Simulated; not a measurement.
# ZnGeN2 (Pna2_1): converging the G0W0 gap, part 2 of 2

Wanted: a G0W0 gap for ZnGeN2 (Pna2_1) that is converged in bands and cutoff, or an estimate of the limit.

G0W0 on LDA, plane waves, PAW; PAW set soft_1. Known limits of the many-body steps: not at the basis limit; d shell near the gap, gap tends to lie low; no spin-orbit coupling; coarse k mesh.

So far. Step 4 (1000 empty bands, screening to 180 eV): Against the run with 4×2×4 mesh, 465 empty bands, screening to 108 eV, PAW set soft_1 files, the gap moves by −0.012 eV.

**5. Changing the k mesh: 2×2×2 mesh, 465 empty bands, screening to 108 eV, PAW set soft_1 files**

A second mesh at equal bands and cutoff isolates the sampling error. Bands and cutoff differ from the step before, so it is read against an earlier run that matches them.

input.yaml reads:

```yaml
crystal:
  lattice:
    - [5.454, 0.0, 0.0]
    - [0.0, 6.441, 0.0]
    - [0.0, 0.0, 5.194]
  atoms:
    - { symbol: Zn, position: [0.0843486068, 0.6248769667, -0.0005275035] }
    - { symbol: Zn, position: [0.9156513932, 0.3751230333, 0.4994724965] }
    - { symbol: Zn, position: [0.4156513932, 0.1248769667, 0.4994724965] }
    - { symbol: Zn, position: [0.5843486068, 0.8751230333, -0.0005275035] }
    - { symbol: Ge, position: [0.0770975227, 0.1254331051, -0.0002109322] }
    - { symbol: Ge, position: [0.9229024773, 0.8745668949, 0.4997890678] }
    - { symbol: Ge, position: [0.4229024773, 0.6254331051, 0.4997890678] }
    - { symbol: Ge, position: [0.5770975227, 0.3745668949, -0.0002109322] }
    - { symbol: "N", position: [0.0667369332, 0.1109544762, 0.3597355491] }
    - { symbol: "N", position: [0.9332630668, 0.8890455238, 0.8597355491] }
    - { symbol: "N", position: [0.4332630668, 0.6109544762, 0.8597355491] }
    - { symbol: "N", position: [0.5667369332, 0.3890455238, 0.3597355491] }
    - { symbol: "N", position: [0.0967660613, 0.6393794508, 0.3910028866] }
    - { symbol: "N", position: [0.9032339387, 0.3606205492, 0.8910028866] }
    - { symbol: "N", position: [0.4032339387, 0.1393794508, 0.8910028866] }
    - { symbol: "N", position: [0.5967660613, 0.8606205492, 0.3910028866] }
kpoints:
  mp_grid: { grid: [2, 2, 2] }
hamiltonian:
  xc: lda
  pseudopotentials: { kind: paw, paw: { folder: soft_1 }, xc_functional: pbe }
scf:
  occupations: { method: fixed }
gw:
  n_empty_bands: 465
  ecut_chi: 108
  qp_bands: [v4, c4]
  qp_kpoints: band_edges
  screening: { model: contour_deformation }
```

Started as:

```bash
> dft run input.yaml --threads 3 --pin off --max-ram 92160MiB --backend cuda --events-out ev --progress --plain --runs-dir out --devices 1 --max-vram 13GiB
```

Numbers of over 12 decimals in the logs are rounded to 6 here.

Log:

```text
GPUs: using 1 of 1 available (devices: 1).
[...]
GPU FFT provider: cuFFT
GPU libraries: cuBLAS 13.8.2, cuFFT 12.4.0, cuSOLVER 12.3.4
Crystal: 16 atoms, lattice volume = 182.461 Å³
Basis set: ecut = 420 eV, 3603 PW (Γ)
Bands: 88, of which v1, the nominal top of the filled ones, is band 72 counted from 1 (71 counted from 0)
Symmetry: 4 space group operations
[...]
k-points: 8
[...]
0    76     14.4812   -11.1753    -4.8831   -17.1386  0.7737    15.6046    15.5614  root
[...]
7    73     14.0967   -10.9865    -4.5580   -16.5089  0.7795    15.0923    15.0612  root
     7    74     14.0967   -10.9865    -4.5580   -16.5089  0.7795    15.0923    15.0612  root
     7    75     14.3640   -10.5924    -4.6287   -16.1541  0.7776    15.3260    15.2970  root
     7    76     14.3640   -10.5924    -4.6287   -16.1541  0.7776    15.3260    15.2970  root
[key lines of the parts left out:]
SCF converged after 10 iterations
Free energy (F): -32843.913894 eV
Fermi energy:    9.343929 eV
```

Elapsed: 12 s, on 1 × NVIDIA H100 80GB HBM3 (shared by 6 runs) with 3 threads of AMD EPYC 7R13 (Zen 3), shared host; peak memory 1.7 GiB.

This step gave:

| Item | Value |
| --- | --- |
| bands summed | 537 |
| RPA ε∞ on this mesh (eigenvalues) | 7.754, 7.848, 8.044 |
| plane waves in the screening matrix | 463 |
| G0W0 gap on the mesh | 2.990 eV |
| k of the valence top | 0, 0, 0 |
| k of the conduction bottom | 0, 0, 0 |
| starting gap on the mesh | 1.833 eV |
| least direct G0W0 gap on the computed points | 2.990 eV |

Against the run with 4×2×4 mesh, 465 empty bands, screening to 108 eV, PAW set soft_1 files, the gap moves by −0.08 eV.

**6. Changing the frequency model: 4×2×4 mesh, 1000 empty bands, screening to 180 eV, plasmon pole, PAW set soft_1 files**

A plasmon pole stands in for the full frequency dependence of the screening; this run shows what that costs in accuracy. Bands and cutoff differ from the step before, so it is read against an earlier run that matches them.

input.yaml, as its differences from that of step 5:

```diff
@@ -23,3 +23,3 @@
 kpoints:
-  mp_grid: { grid: [2, 2, 2] }
+  mp_grid: { grid: [4, 2, 4] }
 hamiltonian:
@@ -30,6 +30,6 @@
 gw:
-  n_empty_bands: 465
-  ecut_chi: 108
+  n_empty_bands: 1000
+  ecut_chi: 180.0
   qp_bands: [v4, c4]
   qp_kpoints: band_edges
-  screening: { model: contour_deformation }
+  screening: { model: godby_needs }
```

Log:

```text
GPUs: using 1 of 1 available (devices: 1).
[...]
GPU FFT provider: cuFFT
GPU libraries: cuBLAS 13.8.2, cuFFT 12.4.0, cuSOLVER 12.3.4
Crystal: 16 atoms, lattice volume = 182.461 Å³
Basis set: ecut = 420 eV, 3603 PW (Γ)
Bands: 88, of which v1, the nominal top of the filled ones, is band 72 counted from 1 (71 counted from 0)
Symmetry: 4 space group operations
[...]
k-points: 18 of 32 (time reversal used)
[...]
0    76     14.4799   -11.1969    -4.9295   -17.1390  0.8132    15.4972    15.4924  root
[...]
16    73     13.8611   -10.8991    -4.6568   -16.4405  0.8160    14.7491    14.7457  root
    16    74     13.9297   -10.8918    -4.6569   -16.4329  0.8159    14.8173    14.8139  root
    16    75     13.9890   -10.7145    -4.5569   -16.1371  0.8189    14.8579    14.8547  root
    16    76     14.2472   -10.4057    -4.6297   -15.8998  0.8175    15.1151    15.1117  root
[key lines of the parts left out:]
SCF converged after 11 iterations
Free energy (F): -32843.973731 eV
Fermi energy:    9.339304 eV
```

The job ended after 3.7 min (1 × NVIDIA H100 80GB HBM3 (shared by 6 runs) with 3 threads; peak memory 7.7 GiB).

Numbers from this step:

```yaml
bands_summed: 1072
plasmon_pole_fit_frequency: 32.99 eV
rpa_eps_infinity_on_this_mesh_eigenvalues: 6.201, 6.266, 6.621
plane_waves_in_the_screening_matrix: 979
g0w0_gap_on_the_mesh: 3.043 eV
k_of_the_valence_top: 0, 0, 0
k_of_the_conduction_bottom: 0, 0, 0
starting_gap_on_the_mesh: 1.837 eV
least_direct_g0w0_gap_on_the_computed_points: 3.043 eV
```

Against the run with 4×2×4 mesh, 1000 empty bands, screening to 180 eV, PAW set soft_1 files, the gap moves by −0.013 eV.

**7. Changing the files and raising the bands: 4×2×4 mesh, 1483 empty bands, screening to 234 eV, hard PAW files**

Other atomic data (hard PAW) test the pseudisation: the cutoff goes from 420 to 870 eV and the valence electrons from 144 to 176, which opens shells that were frozen. Bands and screening cutoff change too, so the step is no clean test of the files.

This step: G0W0 on LDA, plane waves, PAW.

input.yaml, as its differences from that of step 6:

```diff
@@ -26,3 +26,3 @@
   xc: lda
-  pseudopotentials: { kind: paw, paw: { folder: soft_1 }, xc_functional: pbe }
+  pseudopotentials: { kind: paw, source: dft }
 scf:
@@ -30,6 +30,6 @@
 gw:
-  n_empty_bands: 1000
-  ecut_chi: 180.0
+  n_empty_bands: 1483
+  ecut_chi: 234.0
   qp_bands: [v4, c4]
   qp_kpoints: band_edges
-  screening: { model: godby_needs }
+  screening: { model: contour_deformation }
```

Log:

```text
GPUs: using 1 of 1 available (devices: 1).
[...]
GPU FFT provider: cuFFT
GPU libraries: cuBLAS 13.8.2, cuFFT 12.4.0, cuSOLVER 12.3.4
Crystal: 16 atoms, lattice volume = 182.461 Å³
Basis set: ecut = 870 eV, 10617 PW (Γ)
Bands: 106, of which v1, the nominal top of the filled ones, is band 88 counted from 1 (87 counted from 0)
Symmetry: 4 space group operations
[...]
k-points: 18 of 32 (time reversal used)
[...]
0    92     16.1447   -11.1912    -5.1097   -17.1324  0.7877    16.9872    16.9761  root
[...]
16    89     15.5253   -10.8904    -4.8124   -16.4334  0.7933    16.2633    16.2559  root
    16    90     15.5942   -10.8839    -4.8142   -16.4272  0.7930    16.3308    16.3233  root
    16    91     15.6520   -10.7100    -4.7037   -16.1359  0.7964    16.3813    16.3741  root
    16    92     15.9113   -10.3932    -4.7940   -15.8895  0.7938    16.6206    16.6137  root
[key lines of the parts left out:]
SCF converged after 11 iterations
Free energy (F): -49514.266759 eV
Fermi energy:    10.996486 eV
```

Run time: 11 min. Hardware: 1 × NVIDIA H100 80GB HBM3 (shared by 6 runs) with 3 threads; peak memory 12 GiB; 19 min of CPU time.

Numbers from this step:

- bands summed: 1571
- RPA ε∞ on this mesh (eigenvalues): 6.181, 6.251, 6.602
- plane waves in the screening matrix: 1485
- G0W0 gap on the mesh: 3.084 eV
- k of the valence top: 0, 0, 0
- k of the conduction bottom: 0, 0, 0
- starting gap on the mesh: 1.848 eV
- least direct G0W0 gap on the computed points: 3.084 eV

Against the run with 4×2×4 mesh, 1000 empty bands, screening to 180 eV, PAW set soft_1 files, the gap moves by +0.03 eV.

**8. Side by side**

Times are wall times on 1 × NVIDIA H100 80GB HBM3 (shared by 6 runs) with 3 threads of AMD EPYC 7R13 (Zen 3), shared host, good to a factor of about two.

```csv
mesh,files,frequency,bands summed,cutoff (eV),start (eV),G0W0 (eV),time,host memory (GiB)
4×2×4,PAW set soft_1,contour deformation,236,54,1.837,3.007,24 s,1.5
4×2×4,PAW set soft_1,contour deformation,537,108,1.837,3.068,42 s,2.4
4×2×4,PAW set soft_1,contour deformation,1072,180,1.837,3.056,3.5 min,5.1
2×2×2,PAW set soft_1,contour deformation,537,108,1.833,2.990,12 s,1.7
4×2×4,PAW set soft_1,plasmon pole,1072,180,1.837,3.043,3.7 min,7.7
4×2×4,hard PAW,contour deformation,1571,234,1.848,3.084,11 min,12
```

How the two edges are built up, in eV (the quasiparticle level is the starting level plus Σx plus Σc less Vxc):

```csv
run,edge,start,Σx,Σc,Vxc,Z,QP
236 bands,valence top,9.34,-25.90,3.72,-22.10,0.78,9.26
236 bands,conduction bottom,11.18,-11.86,-3.48,-16.43,0.81,12.27
537 bands,valence top,9.34,-25.90,3.43,-22.10,0.77,8.97
537 bands,conduction bottom,11.18,-11.86,-3.71,-16.43,0.80,12.04
1072 bands,valence top,9.34,-25.90,3.21,-22.10,0.77,8.75
1072 bands,conduction bottom,11.18,-11.86,-3.95,-16.43,0.80,11.80
```

**9. Summary of results**

| Item | Value |
| --- | --- |
| 236 bands, 54 eV | 3.007 eV |
| 537 bands, 108 eV | 3.068 eV |
| 1072 bands, 180 eV | 3.056 eV |
| mesh and start | 4×2×4, LDA |

**Reading.** From 236 to 1072 bands the gap moves by +0.05 eV while the time grows 8.7-fold. Σc changes by −0.52 eV at the valence top and −0.47 eV at the conduction bottom, so the levels themselves move more than the gap between them. The gap turns back along the series, so no limit is drawn from it. On the 2×2×2 mesh in place of 4×2×4 the gap differs by −0.08 eV, of which −0.003 eV is already in the start. The plasmon-pole model gives −0.01 eV against contour deformation, 1 % of the correction, and saved no time in this program. With hard PAW files and 1571 bands the gap is 3.08 eV. The 4×2×4 mesh is coarse for this cell (its supercell is 13 Å along the shortest edge). The RPA ε∞ on it, from the LDA start, is 6.20, 6.27 and 6.62; such meshes misread the long-range screening, most where the gap is narrow. A d shell, filled or nearly so, lies near the gap. One-shot GW converges very slowly in bands there, not always from below, and on a semilocal start the gap tends to come out low; starts rich in exact exchange can overshoot instead. The many-body steps are scalar-relativistic: spin-orbit coupling is not in them.

[Paths, hosts, dates, memory and timing lines, banners, echoed tables and standing remarks are left out of the program output.]

[Logs are printed without paths, hosts, clocks, repeated set-up lines and the standing remarks that a program may print on its own settings, such as how far it seeks lower states.]

[Runs of the session that timed out or met a known fault of the program may be left out.]

[Cells called generated may have been cut or substituted from an entry of the Crystallography Open Database or the Materials Project.]

[Hosts, paths, dates, database ids (printed as entryN), source tags and the programs' standing remarks are cut or masked in the printed files.]
